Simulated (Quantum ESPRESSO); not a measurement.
# DyPb3: parallel and opposed starts

A self-consistent run ends on one state, which hangs on the start. Several orders of DyPb3 are started in Quantum ESPRESSO and their energies compared.

Method: PBE; plane waves with SSSP 1.3 efficiency PBE potentials, no spin-orbit coupling, in Quantum ESPRESSO 7.5.

Report form: the programs' logs are mostly left out.

## 1. Set-up

The structure is cubic, space group Pm-3m (No. 221). The conventional cell has a = 4.806 Å, b = 4.806 Å, c = 4.806 Å, α = 90.00°, β = 90.00°, γ = 90.00°. Nearest to Dy lie 12 Pb at 3.40 Å. Nearest to Pb lie 4 Dy at 3.40 Å and 8 Pb at 3.40 Å. Farther neighbours are not listed.

The cell comes from the Crystallography Open Database.

The settings of this session are cheaper than careful work needs (see the inputs), so it shows what such settings give, not the properties of the crystal.

## 2. Run 1, typed as ferro +

The signs are those of the starting moments on the seeded atoms, the atoms that are given a moment.

ASE passes magmoms on as starting_magnetization. pw.x reads values of 1 or more as Bohr magnetons; where all are smaller, it reads them as fractions of the valence charge.

File pw.py:

```python
from ase import Atoms
from ase.calculators.espresso import Espresso, EspressoProfile

atoms = Atoms(['Dy', 'Pb', 'Pb', 'Pb'],
    cell=[[4.806, 0.0, 0.0],
         [0.0, 4.806, 0.0],
         [0.0, 0.0, 4.806]],
    scaled_positions=[[0.0, 0.0, 0.0],
         [0.0, 0.5, 0.5],
         [0.5, 0.0, 0.5],
         [0.5, 0.5, 0.0]],
    pbc=True,
    magmoms=[5.0, 0.0, 0.0, 0.0])
input_data = {
    'control': {'calculation': 'scf', 'prefix': 'pwscf', 'outdir': './tmp', 'disk_io': 'nowf'},
    'system': {'ecutwfc': 50.0, 'nbnd': 43, 'occupations': 'smearing', 'smearing': 'fd', 'degauss': 0.00073499, 'nspin': 2},
    'electrons': {'conv_thr': 8e-09, 'electron_maxstep': 150, 'mixing_beta': 0.3},
}
atoms.calc = Espresso(
    profile=EspressoProfile(command='mpirun -n 4 pw.x -nk 4', pseudo_dir='pseudo'),
    pseudopotentials={'Pb': 'Pb.pbe-dn-kjpaw_psl.0.2.2.UPF', 'Dy': 'Dy.paw.z_20.atompaw.wentzcovitch.v1.2.upf'},
    input_data=input_data,
    kpts=(6, 6, 6),
    koffset=(0, 0, 0))
atoms.get_potential_energy()
energy = atoms.calc.results['free_energy']
print(f'free energy: {energy:.6f} eV')
print('site moments (muB):', atoms.get_magnetic_moments().round(3))
```

File espresso.pwi:

```
&CONTROL
   calculation      = 'scf'
   outdir           = './tmp'
   prefix           = 'pwscf'
   disk_io          = 'nowf'
   pseudo_dir       = 'pseudo'
/
&SYSTEM
   nbnd             = 43
   ecutwfc          = 50.0
   occupations      = 'smearing'
   degauss          = 0.00073499
   smearing         = 'fd'
   nspin            = 2
   starting_magnetization(1) = 5.0
   starting_magnetization(2) = 0.0
   ntyp             = 2
   nat              = 4
   ibrav            = 0
/
&ELECTRONS
   electron_maxstep = 150
   conv_thr         = 8e-09
   mixing_beta      = 0.3
/
&IONS
/
&CELL
/
&FCP
/
&RISM
/
ATOMIC_SPECIES
Dy  162.5 Dy.paw.z_20.atompaw.wentzcovitch.v1.2.upf
Pb  207.2 Pb.pbe-dn-kjpaw_psl.0.2.2.UPF

K_POINTS automatic
6 6 6  0 0 0

CELL_PARAMETERS angstrom
4.80600000000000 0.00000000000000 0.00000000000000
0.00000000000000 4.80600000000000 0.00000000000000
0.00000000000000 0.00000000000000 4.80600000000000

ATOMIC_POSITIONS angstrom
Dy  0.0000000000 0.0000000000 0.0000000000  
Pb  0.0000000000 2.4030000000 2.4030000000  
Pb  2.4030000000 0.0000000000 2.4030000000  
Pb  2.4030000000 2.4030000000 0.0000000000
```

Started as:

```sh
$ OMP_NUM_THREADS=1 python3 pw.py > pw.log
```

The job ended after 2.9 min (4 MPI ranks of Intel Xeon Platinum 8375C at 2.90GHz (Ice Lake), shared host; peak memory 0.96 GiB; 12 min of CPU time).

Spin moment in the atom's sphere by atom:

```
atom  spin moment in the atom's sphere (μB)
 Dy1                                   4.54
 Pb2                                  -0.02
 Pb3                                  -0.02
 Pb4                                  -0.02
```

Read from the output:

* smearing term TS: 0.002009 eV
* magnetization: 4.471 μB
* absolute magnetization: 4.654 μB
* final state: ferromagnetic

## 3. Run 2, typed as antiferro q=(0,1/2,1/2) +−

This order needs a doubled cell of 8 atoms. The wavevector q is in fractions of the reciprocal vectors of the crystal's primitive cell, as the cells of these inputs are built from it; moments change sign between cells as cos(2π q·R).

File pw.py:

```python
from ase import Atoms
from ase.calculators.espresso import Espresso, EspressoProfile

atoms = Atoms(['Dy', 'Dy', 'Pb', 'Pb', 'Pb', 'Pb', 'Pb', 'Pb'],
    cell=[[4.806, 0.0, 0.0],
         [0.0, 9.612, 0.0],
         [0.0, 4.806, 4.806]],
    scaled_positions=[[0.0, 0.0, 0.0],
         [0.0, 0.5, 0.0],
         [0.0, 0.0, 0.5],
         [0.0, 0.5, 0.5],
         [0.5, 0.75, 0.5],
         [0.5, 0.25, 0.5],
         [0.5, 0.25, 0.0],
         [0.5, 0.75, 0.0]],
    pbc=True,
    magmoms=[5.0, -5.0, 0.0, 0.0, 0.0, 0.0, 0.0, 0.0])
input_data = {
    'control': {'calculation': 'scf', 'prefix': 'pwscf', 'outdir': './tmp', 'disk_io': 'nowf'},
    'system': {'ecutwfc': 50.0, 'nbnd': 77, 'occupations': 'smearing', 'smearing': 'fd', 'degauss': 0.00073499, 'nspin': 2},
    'electrons': {'conv_thr': 1.6e-08, 'electron_maxstep': 150, 'mixing_beta': 0.3},
}
atoms.calc = Espresso(
    profile=EspressoProfile(command='mpirun -n 4 pw.x -nk 4', pseudo_dir='pseudo'),
    pseudopotentials={'Pb': 'Pb.pbe-dn-kjpaw_psl.0.2.2.UPF', 'Dy': 'Dy.paw.z_20.atompaw.wentzcovitch.v1.2.upf'},
    input_data=input_data,
    kpts=(6, 3, 6),
    koffset=(0, 0, 0))
atoms.get_potential_energy()
energy = atoms.calc.results['free_energy']
print(f'free energy: {energy:.6f} eV')
print('site moments (muB):', atoms.get_magnetic_moments().round(3))
```

Started as:

```sh
$ OMP_NUM_THREADS=1 python3 pw.py > pw.log
```

It took 13 min on 4 MPI ranks; peak memory 1.8 GiB.

Residual by cycle:

cycle, log10 residual and a bar from the least value:
```
        1        2.6 ############################
        4        1.1 ###################
        7        1.8 #######################
       11        2.9 ##############################
       14        0.9 ##################
       17        2.3 ##########################
       20        0.4 ###############
       23        1.0 ##################
       26        0.5 ################
       30       -0.2 ###########
       33       -1.6 ###
       36       -2.1
```

The run was cut off at its time limit.

After 36 cycles the residual stands at 0.0086.

## 4. Run 3, typed as antiferro q=(1/2,1/2,1/2) +−

The cell is doubled to 8 atoms to hold this order.

pw.py, as its differences from that of step 3:

```diff
@@ -4,13 +4,13 @@
 atoms = Atoms(['Dy', 'Dy', 'Pb', 'Pb', 'Pb', 'Pb', 'Pb', 'Pb'],
-    cell=[[4.806, 0.0, 0.0],
-         [0.0, 9.612, 0.0],
-         [0.0, 4.806, 4.806]],
+    cell=[[9.612, 0.0, 0.0],
+         [4.806, 4.806, 0.0],
+         [4.806, 0.0, 4.806]],
     scaled_positions=[[0.0, 0.0, 0.0],
+         [0.5, 0.0, 0.0],
+         [0.5, 0.5, 0.5],
+         [0.0, 0.5, 0.5],
+         [0.0, 0.0, 0.5],
+         [0.5, 0.0, 0.5],
          [0.0, 0.5, 0.0],
-         [0.0, 0.0, 0.5],
-         [0.0, 0.5, 0.5],
-         [0.5, 0.75, 0.5],
-         [0.5, 0.25, 0.5],
-         [0.5, 0.25, 0.0],
-         [0.5, 0.75, 0.0]],
+         [0.5, 0.5, 0.0]],
     pbc=True,
@@ -26,3 +26,3 @@
     input_data=input_data,
-    kpts=(6, 3, 6),
+    kpts=(3, 6, 6),
     koffset=(0, 0, 0))
```

Started as:

```sh
$ OMP_NUM_THREADS=1 python3 pw.py > pw.log
```

Run time: 10 min. Hardware: 4 MPI ranks; peak memory 1.6 GiB.

Spin moment in the atom's sphere by atom:

```
atom  spin moment in the atom's sphere (μB)
 Dy1                                   4.54
 Dy2                                  -4.54
 Pb3                                   0.00
 Pb4                                   0.00
 Pb5                                   0.00
 Pb6                                   0.00
 Pb7                                   0.00
 Pb8                                   0.00
```

Numbers from this step:

```yaml
smearing_term_ts: 0.004752 eV
magnetization: 0 μB
absolute_magnetization: 9.232 μB
final_state: antiferromagnetic
```

## 5. Start 4: antiferro q=(0,0,1/2) +−

This order needs a doubled cell of 8 atoms.

pw.py, as its differences from that of step 4:

```diff
@@ -4,13 +4,13 @@
 atoms = Atoms(['Dy', 'Dy', 'Pb', 'Pb', 'Pb', 'Pb', 'Pb', 'Pb'],
-    cell=[[9.612, 0.0, 0.0],
-         [4.806, 4.806, 0.0],
-         [4.806, 0.0, 4.806]],
+    cell=[[4.806, 0.0, 0.0],
+         [0.0, 4.806, 0.0],
+         [0.0, 0.0, 9.612]],
     scaled_positions=[[0.0, 0.0, 0.0],
-         [0.5, 0.0, 0.0],
-         [0.5, 0.5, 0.5],
-         [0.0, 0.5, 0.5],
          [0.0, 0.0, 0.5],
-         [0.5, 0.0, 0.5],
-         [0.0, 0.5, 0.0],
-         [0.5, 0.5, 0.0]],
+         [0.0, 0.5, 0.25],
+         [0.0, 0.5, 0.75],
+         [0.5, 0.0, 0.25],
+         [0.5, 0.0, 0.75],
+         [0.5, 0.5, 0.0],
+         [0.5, 0.5, 0.5]],
     pbc=True,
@@ -26,3 +26,3 @@
     input_data=input_data,
-    kpts=(3, 6, 6),
+    kpts=(6, 6, 3),
     koffset=(0, 0, 0))
```

Started as:

```sh
$ OMP_NUM_THREADS=1 python3 pw.py > pw.log
```

The job ended after 10 min (4 MPI ranks; peak memory 1.7 GiB).

Read from the output:

* smearing term TS: 0.003675 eV
* magnetization: 0 μB
* absolute magnetization: 9.271 μB
* final state: antiferromagnetic
* largest moment: 4.550 μB

## 6. Start 5: no spin polarisation

File pw.py:

```python
from ase import Atoms
from ase.calculators.espresso import Espresso, EspressoProfile

atoms = Atoms(['Dy', 'Pb', 'Pb', 'Pb'],
    cell=[[4.806, 0.0, 0.0],
         [0.0, 4.806, 0.0],
         [0.0, 0.0, 4.806]],
    scaled_positions=[[0.0, 0.0, 0.0],
         [0.0, 0.5, 0.5],
         [0.5, 0.0, 0.5],
         [0.5, 0.5, 0.0]],
    pbc=True)
input_data = {
    'control': {'calculation': 'scf', 'prefix': 'pwscf', 'outdir': './tmp', 'disk_io': 'nowf'},
    'system': {'ecutwfc': 50.0, 'nbnd': 41, 'occupations': 'smearing', 'smearing': 'fd', 'degauss': 0.00073499},
    'electrons': {'conv_thr': 8e-09, 'electron_maxstep': 150, 'mixing_beta': 0.3},
}
atoms.calc = Espresso(
    profile=EspressoProfile(command='mpirun -n 4 pw.x -nk 4', pseudo_dir='pseudo'),
    pseudopotentials={'Pb': 'Pb.pbe-dn-kjpaw_psl.0.2.2.UPF', 'Dy': 'Dy.paw.z_20.atompaw.wentzcovitch.v1.2.upf'},
    input_data=input_data,
    kpts=(6, 6, 6),
    koffset=(0, 0, 0))
atoms.get_potential_energy()
energy = atoms.calc.results['free_energy']
print(f'free energy: {energy:.6f} eV')
```

Started as:

```sh
$ OMP_NUM_THREADS=1 python3 pw.py > pw.log
```

Run time: 58 s. Hardware: 4 MPI ranks; peak memory 0.88 GiB; 3.8 min of CPU time.

This step gave:

```yaml
smearing_term_ts: 0.02120 eV
final_state: non-magnetic (no spin polarisation)
```

## 7. An input with a fault

As a test, an input with a fault in it is run.

File pw.in:

```
&CONTROL
  calculation = 'scf'
  prefix = 'pwscf'
  outdir = './tmp'
  pseudo_dir = './pseudo'
  disk_io = 'nowf'
/
&SYSTEM
  ibrav = 0
  nat = 4
  ntyp = 2
  ecutwfc = 50
  nbnd = 43
  occupations = 'smearing'
  smearing = 'fd'
  degauss = 0.00073499
  nspin = 2
  noncolin = .true.
  starting_magnetization(1) = 0.25
  starting_magnetization(2) = 0
/
&ELECTRONS
  conv_thr = 8d-09
  electron_maxstep = 60
  mixing_beta = 0.3
/
ATOMIC_SPECIES
Dy    162.5000 Dy.paw.z_20.atompaw.wentzcovitch.v1.2.upf
Pb    207.2000 Pb.pbe-dn-kjpaw_psl.0.2.2.UPF
CELL_PARAMETERS angstrom
   4.8060000000    0.0000000000    0.0000000000
   0.0000000000    4.8060000000    0.0000000000
   0.0000000000    0.0000000000    4.8060000000
ATOMIC_POSITIONS crystal
Dy      0.0000000000    0.0000000000    0.0000000000
Pb      0.0000000000    0.5000000000    0.5000000000
Pb      0.5000000000    0.0000000000    0.5000000000
Pb      0.5000000000    0.5000000000    0.0000000000
K_POINTS automatic
6 6 6 0 0 0
```

Started as:

```sh
$ OMP_NUM_THREADS=1 mpirun -n 4 pw.x -nk 4 -in pw.in > pw.out
```

It took 0.65 s on 4 MPI ranks; peak memory 0.05 GiB.

The program refused the input before any cycle.

The program's message: “iosys (1): noncolin .and. nspin==2 are conflicting flags”

The fault put into the input: nspin and noncolin together.

## 8. The states side by side

An order is kept where moments of 0.15 μB or more survive with the typed signs; meshes match where a doubled cell samples the same k points as the first cell.

Orders:

```
                       start        final state  typed order kept  energy over the lowest (meV a seeded atom)  largest site moment (μB)  net moment (μB a cell of the first run)  mesh matched  CPU time (s)
                     ferro +      ferromagnetic               yes                                           0                      4.54                                    4.471           yes         693.6
antiferro q=(1/2,1/2,1/2) +-  antiferromagnetic               yes                                       6.528                     4.537                                        0           yes          2489
    antiferro q=(0,0,1/2) +-  antiferromagnetic               yes                                      0.8683                      4.55                                        0           yes          2513
        no spin polarisation       non-magnetic                 -                                        3915                         0                                        0           yes         230.1
```

## 9. Results

```json
{"lowest state found": "ferromagnetic (from ferro +)", "largest site moment": "4.54 μB", "next state with moments": "antiferromagnetic, 0.868 meV a seeded atom higher", "state without moments": "3915 meV a seeded atom higher"}
```

The two lowest states lie so close that the mesh, the smearing, the functional or spin–orbit coupling could swap them. Forming the moments gains more than four times the spread of the orders, as local moments do. This is the lowest of 4 collinear or spinless starts, no proof of the ground state. 1 further start did not converge. Open 4f shells have many stationary orbital fillings, so the state need not be the lowest, and spin-only moments miss the orbital part. Without a U the 4f states are treated as itinerant, which they seldom are.

[Logs and program files are shortened in this print: banners, set-up blocks, solver, clock and traceback lines can be left out without a mark of their own.]

[Logs are printed without paths, hosts, clocks, repeated set-up lines and the standing remarks that a program may print on its own settings, such as how far it seeks lower states.]

[Hosts, paths, dates, database ids (printed as entryN), source tags and the programs' standing remarks are cut or masked in the printed files.]

[Where a cell is said to come from a database of computed structures, the database is the Materials Project.]
